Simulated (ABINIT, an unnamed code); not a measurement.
## RbCl (Fm-3m): third-order response

Wanted: vibrational spectra of RbCl (Fm-3m) from linear and non-linear response.

Calculated with ABINIT 10.8.3; DFT LDA, scalar-relativistic, plane waves, PseudoDojo norm-conserving pseudopotentials.

The database entry behind the starting cell differs from later determinations by our own check (about 0.5 % short), so it need not match the best structure at ambient conditions.

## Step 1: Set-up

It takes space group Fm-3m (No. 225, cubic). Conventional cell: a = 6.381 Å, b = 6.381 Å, c = 6.381 Å, α = 90.00°, β = 90.00°, γ = 90.00°. Rb has 6 Cl at 3.19 Å nearest. Cl has 6 Rb at 3.19 Å nearest. Farther neighbours and most contacts between anions are not listed.

## Step 2: Relaxing the cell and atoms

The harmonic expansion needs vanishing forces, and a free crystal bears no stress, so cell and atoms are brought to rest. Stress is more sensitive to the basis than forces are: the last 3 Ha under the cutoff are smoothed with ecutsm, and the cutoff is raised above that of the later runs.

The starting cell comes from a relaxation made beforehand in the unnamed code (LDA, PseudoDojo NC).

Contents of relax.abi:

```
# relaxation
ionmov 2
optcell 2
dilatmx 1.08
ntime 40
tolmxf 1.0d-05
tolvrs 1.0d-14
prtwf 0
prtden 0
chksymtnons 0

# basis, mesh and filling
ecut 31.0
ecutsm 3.0
ngkpt 6 6 6
nshiftk 1
shiftk 0.0 0.0 0.0
istwfk *1
occopt 1
nband 8
nstep 100
diemac 9.0
prtebands 0
prtgsr 0

# cell and atoms
acell 8.526592162 8.526592162 8.526592162
rprim 
    0.0 0.7071067812 0.7071067812
    0.7071067812 0.0 0.7071067812
    0.7071067812 0.7071067812 0.0
ntypat 2
znucl 37 17
natom 2
typat 1 2
xred 
    0.0 0.0 0.0
    0.5 0.5 0.5
pp_dirpath "./pseudo"
pseudos "Rb.upf, Cl.upf"
```

Run with:

```sh
> OMP_NUM_THREADS=1 mpirun -n 2 abinit relax.abi > relax.log
```

Numbers of over 12 decimals in the logs are rounded to 6 here.

relax.abo, the main output file:

```text
[banners, grids, parts of the stress and lines that vanish by symmetry left out]
- input  file    -> relax.abi
- output file    -> relax.abo
- root for input  files -> relaxi
[...]
Symmetries : space group Fm -3 m (#225); Bravais cF (face-center cubic)
[...]
mpw =        4576          nfft =      110592          nkpt =          16
[...]
== DATASET  1 ==================================================================
[...]
cutoff_energies: {ecut:  31.0, pawecutdg:  -1.0, }
[...]
ETOT  1  -43.614058448412    -4.361E+01 1.753E-01 1.203E+02
 ETOT  2  -43.651499658704    -3.744E-02 5.131E-06 6.900E+00
 ETOT  3  -43.652522442070    -1.023E-03 8.943E-06 1.266E+00
 ETOT  4  -43.652620988332    -9.855E-05 2.449E-06 5.684E-02
 ETOT  5  -43.652626690944    -5.703E-06 9.751E-08 1.770E-03
[...]
At SCF step   12       vres2   =  1.24E-15 < tolvrs=  1.00E-14 =>converged.
[...]
sigma(1 1)=  1.06919394E-06  sigma(3 2)=  0.00000000E+00
  sigma(2 2)=  1.06919394E-06  sigma(3 1)=  0.00000000E+00
  sigma(3 3)=  1.06919394E-06  sigma(2 1)=  0.00000000E+00
[...]
convergence: {deltae: -3.837E-13, res2:  1.237E-15, residm:  1.629E-19, diffor: null, }
etotal    :  -4.36526268E+01
[...]
ETOT  1  -43.652626815939    -4.365E+01 5.145E-11 2.136E-04
[...]
At SCF step    8       vres2   =  3.49E-16 < tolvrs=  1.00E-14 =>converged.
[...]
sigma(1 1)=  9.98374509E-07  sigma(3 2)=  0.00000000E+00
  sigma(2 2)=  9.98374509E-07  sigma(3 1)=  0.00000000E+00
  sigma(3 3)=  9.98374509E-07  sigma(2 1)=  0.00000000E+00
[...]
convergence: {deltae: -1.258E-12, res2:  3.489E-16, residm:  1.835E-19, diffor: null, }
etotal    :  -4.36526268E+01
[...]
ETOT  1  -43.652623117962    -4.365E+01 1.966E-09 4.227E-02
[...]
ETOT  8  -43.652627130347     3.340E-13 3.342E-17 6.994E-14
 ETOT  9  -43.652627130347     7.745E-13 3.565E-19 5.640E-15
 At SCF step    9       vres2   =  5.64E-15 < tolvrs=  1.00E-14 =>converged.
[...]
sigma(1 1)= -2.64377313E-09  sigma(3 2)=  0.00000000E+00
  sigma(2 2)= -2.64377313E-09  sigma(3 1)=  0.00000000E+00
  sigma(3 3)= -2.64377313E-09  sigma(2 1)=  0.00000000E+00
[...]
convergence: {deltae:  7.745E-13, res2:  5.640E-15, residm:  3.565E-19, diffor: null, }
etotal    :  -4.36526271E+01
[...]
At Broyd/MD step   3, gradients are converged :
[...]
sigma(1 1)= -2.64377313E-09  sigma(3 2)=  0.00000000E+00
  sigma(2 2)= -2.64377313E-09  sigma(3 1)=  0.00000000E+00
  sigma(3 3)= -2.64377313E-09  sigma(2 1)=  0.00000000E+00
[...]
- sigma(1 1)= -7.77824909E-05  sigma(3 2)=  0.00000000E+00
- sigma(2 2)= -7.77824909E-05  sigma(3 1)=  0.00000000E+00
- sigma(3 3)= -7.77824908E-05  sigma(2 1)=  0.00000000E+00
[...]
fcart     -0.0000000000E+00 -0.0000000000E+00 -0.0000000000E+00
           strten     -2.6437731305E-09 -2.6437731279E-09 -2.6437731275E-09
================================================================================

[key lines of the parts left out:]
pressure_GPa:   7.7782E-05
Total energy (etotal) [Ha]= -4.36526271303465E+01
```

Elapsed: 46 s, on 2 MPI ranks of Arm Neoverse N1, shared host; 92 s of CPU time.

Little changed from the start: no atom moved by 0.005 Å and no cell edge by 0.1 %.

Read from the output:

| Item | Value |
| --- | --- |
| volume per atom | 32.43 Å³ |
| pressure | 7.78e-5 GPa |

## Step 3: Self-consistent run for the response

First-order wavefunctions inherit every error of the ground state, hence the very tight tolvrs. The mesh is shifted off Γ, since shifted meshes converge sums over the zone faster.

Contents of gs.abi:

```
# ground state
tolvrs 1.0d-16
prtden 1
prtwf 1

# basis, mesh and filling
ecut 24.0
ngkpt 4 4 4
nshiftk 4
shiftk 
    0.5 0.5 0.5
    0.5 0.0 0.0
    0.0 0.5 0.0
    0.0 0.0 0.5
istwfk *1
occopt 1
nband 8
nstep 100
diemac 9.0
prtebands 0
prtgsr 0

# cell and atoms
acell 8.522468638 8.522468638 8.522468638
rprim 
    0.0 0.7071067812 0.7071067812
    0.7071067812 0.0 0.7071067812
    0.7071067812 0.7071067812 0.0
ntypat 2
znucl 37 17
natom 2
typat 1 2
xred 
    0.0 0.0 0.0
    0.5 0.5 0.5
pp_dirpath "./pseudo"
pseudos "Rb.upf, Cl.upf"
```

Run with:

```sh
> OMP_NUM_THREADS=1 mpirun -n 2 abinit gs.abi > gs.log
```

gs.abo, the main output file:

```text
[banners, grids, parts of the stress and lines that vanish by symmetry left out]
- input  file    -> gs.abi
- output file    -> gs.abo
- root for input  files -> gsi
[...]
Symmetries : space group Fm -3 m (#225); Bravais cF (face-center cubic)
[...]
mpw =        2481          nfft =       64000          nkpt =          10
[...]
== DATASET  1 ==================================================================
[...]
cutoff_energies: {ecut:  24.0, pawecutdg:  -1.0, }
[...]
ETOT  1  -43.627011129354    -4.363E+01 2.992E-02 8.343E+01
 ETOT  2  -43.650118005484    -2.311E-02 1.953E-06 8.583E+00
 ETOT  3  -43.652326462029    -2.208E-03 2.067E-05 6.492E-01
 ETOT  4  -43.652413997913    -8.754E-05 1.595E-06 5.134E-03
 ETOT  5  -43.652414900324    -9.024E-07 1.684E-08 4.243E-04
[...]
ETOT 12  -43.652414939862     1.137E-13 5.085E-21 4.145E-16
 ETOT 13  -43.652414939861     1.144E-12 9.610E-22 6.516E-18
 At SCF step   13       vres2   =  6.52E-18 < tolvrs=  1.00E-16 =>converged.
[...]
sigma(1 1)=  3.37173758E-06  sigma(3 2)=  0.00000000E+00
  sigma(2 2)=  3.37173758E-06  sigma(3 1)=  0.00000000E+00
  sigma(3 3)=  3.37173758E-06  sigma(2 1)=  0.00000000E+00
[...]
convergence: {deltae:  1.144E-12, res2:  6.516E-18, residm:  9.610E-22, diffor: null, }
etotal    :  -4.36524149E+01
[...]
sigma(1 1)=  3.37173758E-06  sigma(3 2)=  0.00000000E+00
  sigma(2 2)=  3.37173758E-06  sigma(3 1)=  0.00000000E+00
  sigma(3 3)=  3.37173758E-06  sigma(2 1)=  0.00000000E+00
[...]
- sigma(1 1)=  9.91999444E-02  sigma(3 2)=  0.00000000E+00
- sigma(2 2)=  9.91999444E-02  sigma(3 1)=  0.00000000E+00
- sigma(3 3)=  9.91999444E-02  sigma(2 1)=  0.00000000E+00
[...]
fcart     -0.0000000000E+00 -0.0000000000E+00 -0.0000000000E+00
           strten      3.3717375764E-06  3.3717375764E-06  3.3717375764E-06
================================================================================

[key lines of the parts left out:]
pressure_GPa:  -9.9200E-02
```

Wall time 11 s (2 MPI ranks).

Read from the output:

| Quantity | Value |
| --- | --- |
| pressure | -0.09920 GPa |

The cell stands at -0.099 GPa, close enough for phonons.

## Step 4: The gap at rest

Empty bands on the ground state's density check that the gap assumed so far is there in this cell.

Contents of gap.abi:

```
# empty bands on the ground state's density
iscf -2
getden_filepath "gso_DEN"
tolwfr 1.0d-12
nbdbuf 2
prtwf 0

# basis, mesh and filling
ecut 24.0
ngkpt 6 6 6
nshiftk 1
shiftk 0.0 0.0 0.0
istwfk *1
occopt 1
nband 12
nstep 100
diemac 9.0
prtebands 0
prtgsr 0

# cell and atoms
acell 8.522468638 8.522468638 8.522468638
rprim 
    0.0 0.7071067812 0.7071067812
    0.7071067812 0.0 0.7071067812
    0.7071067812 0.7071067812 0.0
ntypat 2
znucl 37 17
natom 2
typat 1 2
xred 
    0.0 0.0 0.0
    0.5 0.5 0.5
pp_dirpath "./pseudo"
pseudos "Rb.upf, Cl.upf"
```

Run with:

```sh
> OMP_NUM_THREADS=1 mpirun -n 2 abinit gap.abi > gap.log
```

gap.abo, the main output file:

```text
[banners, grids, parts of the stress and lines that vanish by symmetry left out]
- input  file    -> gap.abi
- output file    -> gap.abo
- root for input  files -> gapi
[...]
Symmetries : space group Fm -3 m (#225); Bravais cF (face-center cubic)
[...]
mpw =        2485          nfft =       64000          nkpt =          16
[...]
== DATASET  1 ==================================================================
[...]
cutoff_energies: {ecut:  24.0, pawecutdg:  -1.0, }
[...]
-outvars: echo values of variables after computation
            acell      8.5224686380E+00  8.5224686380E+00  8.5224686380E+00 Bohr
================================================================================
```

Run time: 12 s. Hardware: 2 MPI ranks; 24 s of CPU time.

Read from the output:

```yaml
gap_on_the_k_mesh: 4.847 eV
```

In this cell the gap on the mesh is 4.8 eV, direct, so fixed occupations hold.

## Step 5: Linear response at Γ

The derivative of the wavefunctions by k comes first, since the response to a field is built on it; then the field and the displacements that symmetry doesn't supply are solved at q = 0. By the 2n+1 theorem the first-order wavefunctions also give third derivatives: Raman tensors and the non-linear susceptibility.

It reads the wavefunctions written in step 3.

Contents of dfpt_gamma.abi:

```
ndtset 3

# common to the responses
getwfk_filepath "gso_WFK"
kptopt 2
nqpt 1
qpt 0.0 0.0 0.0
asr 0
chneut 0

# d/dk
rfelfd1 2
rfdir1 1 1 1
iscf1 -3
tolwfr1 1.0d-20

# displacements, field
rfphon2 1
rfatpol2 1 2
rfdir2 1 1 1
rfelfd2 3
getddk2 1
tolvrs2 1.0d-10
prepanl2 1
prtden2 1

# third order
optdriver3 5
getden_filepath3 "gso_DEN"
get1den3 2
get1wf3 2
getddk3 1
d3e_pert1_elfd3 1
d3e_pert1_phon3 1
d3e_pert1_atpol3 1 2
d3e_pert1_dir3 1 1 1
d3e_pert2_elfd3 1
d3e_pert2_dir3 1 1 1
d3e_pert3_elfd3 1
d3e_pert3_dir3 1 1 1
usepead3 1
tolvrs3 1.0d-10

# basis, mesh and filling
ecut 24.0
ngkpt 4 4 4
nshiftk 4
shiftk 
    0.5 0.5 0.5
    0.5 0.0 0.0
    0.0 0.5 0.0
    0.0 0.0 0.5
istwfk *1
occopt 1
nband 8
nstep 100
diemac 9.0
prtebands 0
prtgsr 0

# cell and atoms
acell 8.522468638 8.522468638 8.522468638
rprim 
    0.0 0.7071067812 0.7071067812
    0.7071067812 0.0 0.7071067812
    0.7071067812 0.7071067812 0.0
ntypat 2
znucl 37 17
natom 2
typat 1 2
xred 
    0.0 0.0 0.0
    0.5 0.5 0.5
pp_dirpath "./pseudo"
pseudos "Rb.upf, Cl.upf"
```

Run with:

```sh
> OMP_NUM_THREADS=1 mpirun -n 2 abinit dfpt_gamma.abi > dfpt_gamma.log
```

dfpt_gamma.abo, the main output file:

```text
[banners, grids, parts of the stress and lines that vanish by symmetry left out]
- input  file    -> dfpt_gamma.abi
- output file    -> dfpt_gamma.abo
- root for input  files -> dfpt_gammai
[...]
DATASET    1 : space group Fm -3 m (#225); Bravais cF (face-center cubic)
[...]
nfft =       64000          nkpt =         128
[...]
DATASET    2 : space group Fm -3 m (#225); Bravais cF (face-center cubic)
[...]
nfft =       64000          nkpt =         128
[...]
DATASET    3 : space group Fm -3 m (#225); Bravais cF (face-center cubic)
[...]
mpw =        2481          nfft =       64000          nkpt =         128
[...]
== DATASET  1 ==================================================================
[...]
cutoff_energies: {ecut:  24.0, pawecutdg:  -1.0, }
[...]
- 17.00000   7.00000  180309                  znucl, zion, pspdat
[...]
Perturbation : derivative vs k along direction   1
[...]
-ETOT  1  -12.669013766948     -1.267E+01 1.451E-01 0.000E+00
 ETOT  2  -12.703306866819     -3.429E-02 8.120E-04 0.000E+00
 ETOT  3  -12.703604938089     -2.981E-04 1.366E-05 0.000E+00
 ETOT  4  -12.703608036392     -3.098E-06 1.064E-07 0.000E+00
 ETOT  5  -12.703608070916     -3.452E-08 2.200E-09 0.000E+00
[...]
At SCF step   12   max residual=  9.96E-21 < tolwfr=  1.00E-20 =>converged.
[...]
Perturbation : derivative vs k along direction   2
[...]
-ETOT  1  -12.669013766744     -1.267E+01 1.451E-01 0.000E+00
[...]
At SCF step   12   max residual=  9.96E-21 < tolwfr=  1.00E-20 =>converged.
[...]
Perturbation : derivative vs k along direction   3
[...]
-ETOT  1  -12.669013766540     -1.267E+01 1.451E-01 0.000E+00
[...]
At SCF step   12   max residual=  9.96E-21 < tolwfr=  1.00E-20 =>converged.
[...]
1        1       1.3135408932    0.0000000000
     1        2       0.6567704466   -0.0000000000
     1        3       0.6567704466    0.0000000000
     2        1       0.6567704466   -0.0000000000
     2        2       1.3135408933   -0.0000000000
     2        3       0.6567704466   -0.0000000000
     3        1       0.6567704466    0.0000000000
     3        2       0.6567704466   -0.0000000000
     3        3       1.3135408933    0.0000000000
[...]
== DATASET  2 ==================================================================
[...]
cutoff_energies: {ecut:  24.0, pawecutdg:  -1.0, }
[...]
Perturbation : displacement of atom   1   along direction   1
[...]
-ETOT  1   1.832820     -1.383E+03 5.352E+00 7.006E+01
[...]
At SCF step   10       vres2   =  2.26E-13 < tolvrs=  1.00E-10 =>converged.
[...]
Perturbation : displacement of atom   2   along direction   1
[...]
-ETOT  1   2.010787     -8.890E+02 3.369E+00 9.295E+02
[...]
At SCF step   10       vres2   =  1.90E-11 < tolvrs=  1.00E-10 =>converged.
[...]
Perturbation : homogeneous electric field along direction   1
[...]
-ETOT  1  -36.061763848269     -3.606E+01 9.775E-01 1.599E+04
[...]
At SCF step   11       vres2   =  2.85E-11 < tolvrs=  1.00E-10 =>converged.
[...]
Perturbation : homogeneous electric field along direction   2
[...]
-ETOT  1  -36.061763847666     -3.606E+01 9.775E-01 1.599E+04
[...]
At SCF step   11       vres2   =  2.85E-11 < tolvrs=  1.00E-10 =>converged.
[...]
Perturbation : homogeneous electric field along direction   3
[...]
-ETOT  1  -36.061763847063     -3.606E+01 9.775E-01 1.599E+04
[...]
ETOT 10  -43.114810906364     -7.219E-12 1.070E-13 1.036E-09
 ETOT 11  -43.114810906364     -3.268E-13 6.327E-15 2.847E-11
 At SCF step   11       vres2   =  2.85E-11 < tolvrs=  1.00E-10 =>converged.
[...]
Dielectric tensor, in cartesian coordinates,
[...]
1    4   1    4         2.5182208037        -0.0000000000
   1    4   2    4         0.0000000000        -0.0000000000
   1    4   3    4         0.0000000000        -0.0000000000
   2    4   1    4         0.0000000000        -0.0000000000
   2    4   2    4         2.5182208037        -0.0000000000
   2    4   3    4         0.0000000000        -0.0000000000
   3    4   1    4         0.0000000000        -0.0000000000
   3    4   2    4         0.0000000000        -0.0000000000
   3    4   3    4         2.5182208037        -0.0000000000
  Effective charges, in cartesian coordinates,
[...]
1    1   1    4         1.1584018726         0.0000000000
   2    1   1    4        -0.0000000000         0.0000000000
   3    1   1    4         0.0000000000         0.0000000000
   1    2   1    4        -1.1574495634         0.0000000000
   2    2   1    4         0.0000000000         0.0000000000
[...]
Effective charges, in cartesian coordinates,
[...]
2    4   1    2        -0.0000000000         0.0000000000
   3    4   1    2        -0.0000000000         0.0000000000
   1    4   2    2        -0.0000000000         0.0000000000
   2    4   2    2        -1.1574496312         0.0000000000
   3    4   2    2         0.0000000000         0.0000000000
   1    4   3    2         0.0000000000         0.0000000000
   2    4   3    2         0.0000000000         0.0000000000
   3    4   3    2        -1.1574496312         0.0000000000
  Phonon wavevector (reduced coordinates) :  0.00000  0.00000  0.00000
 Phonon energies in Hartree :
[...]
Phonon frequencies in cm-1    :
-  4.097271E-01  4.097272E-01  4.097276E-01  1.319182E+02  1.319182E+02
-  1.319182E+02
  Phonon at Gamma, with non-analyticity in the
[...]
Phonon energies in Hartree :
[...]
Phonon frequencies in cm-1    :
-  4.097271E-01  4.097272E-01  4.112553E-01  1.319182E+02  1.319182E+02
-  1.830751E+02
  Phonon at Gamma, with non-analyticity in the
[...]
Phonon energies in Hartree :
[...]
Phonon frequencies in cm-1    :
-  4.097271E-01  4.097276E-01  4.112550E-01  1.319182E+02  1.319182E+02
-  1.830751E+02
  Phonon at Gamma, with non-analyticity in the
[...]
Phonon energies in Hartree :
[...]
Phonon frequencies in cm-1    :
-  4.097272E-01  4.097276E-01  4.112549E-01  1.319182E+02  1.319182E+02
-  1.830751E+02
[...]
== DATASET  3 ==================================================================
[...]
cutoff_energies: {ecut:  24.0, pawecutdg:  -1.0, }
[...]
1          1       -0.000000000       -0.000000000       -0.000000000
[...]
1          2       -0.000000000       -0.000000000       -0.000000000
[...]
1          3       -0.000000000       -0.000000000       -0.000000000
[...]
2          1       -0.000000000       -0.000000000       -0.000000000
[...]
2          2       -0.000000000       -0.000000000       -0.000000000
[...]
2          3       -0.000000000       -0.000000000       -0.000000000
[...]
strten2     0.0000000000E+00  0.0000000000E+00  0.0000000000E+00
           strten3     0.0000000000E+00  0.0000000000E+00  0.0000000000E+00
================================================================================
```

Wall time 11 min (2 MPI ranks); 23 min of CPU time.

Numbers from this step:

```
miss of the charge sum rule                                       : 9.52e-4 e
largest acoustic frequency at the zone centre before the sum rule : 0.41 cm⁻¹
highest optical zone-centre mode (no LO-TO term)                  : 131.9 cm⁻¹
lowest optical zone-centre mode                                   : 131.9 cm⁻¹
mean high-frequency dielectric constant                           : 2.518
largest Born charge in size (third of the trace)                  : 1.158 e
```

Born charge (rows field, columns displacement), before the sum rule (e), principal values of the symmetric part by kind of site:

```
atom  atoms with these values    low  middle   high   mean
 Rb1                        1   1.16    1.16   1.16   1.16
 Cl2                        1  -1.16   -1.16  -1.16  -1.16
```

In full for Cl2:

```
-1.16  0.00  0.00
 0.00 -1.16  0.00
 0.00  0.00 -1.16
```

High-frequency dielectric tensor:

```
2.52 0.00 0.00
0.00 2.52 0.00
0.00 0.00 2.52
```

The acoustic modes at Γ come out as far as 0.4 cm⁻¹ from zero, where they should vanish, a small numerical error; the Born charges miss their sum rule by 9.5e-4 e, which is good.

(Part 1 of 3 ends here.)

[Host names and launcher messages were left out of these logs when they were recorded.]

[Logs are printed without paths, hosts, clocks, repeated set-up lines and the standing remarks that a program may print on its own settings, such as how far it seeks lower states.]

[Hosts, paths, dates, database ids (printed as entryN), source tags and the programs' standing remarks are cut or masked in the printed files.]
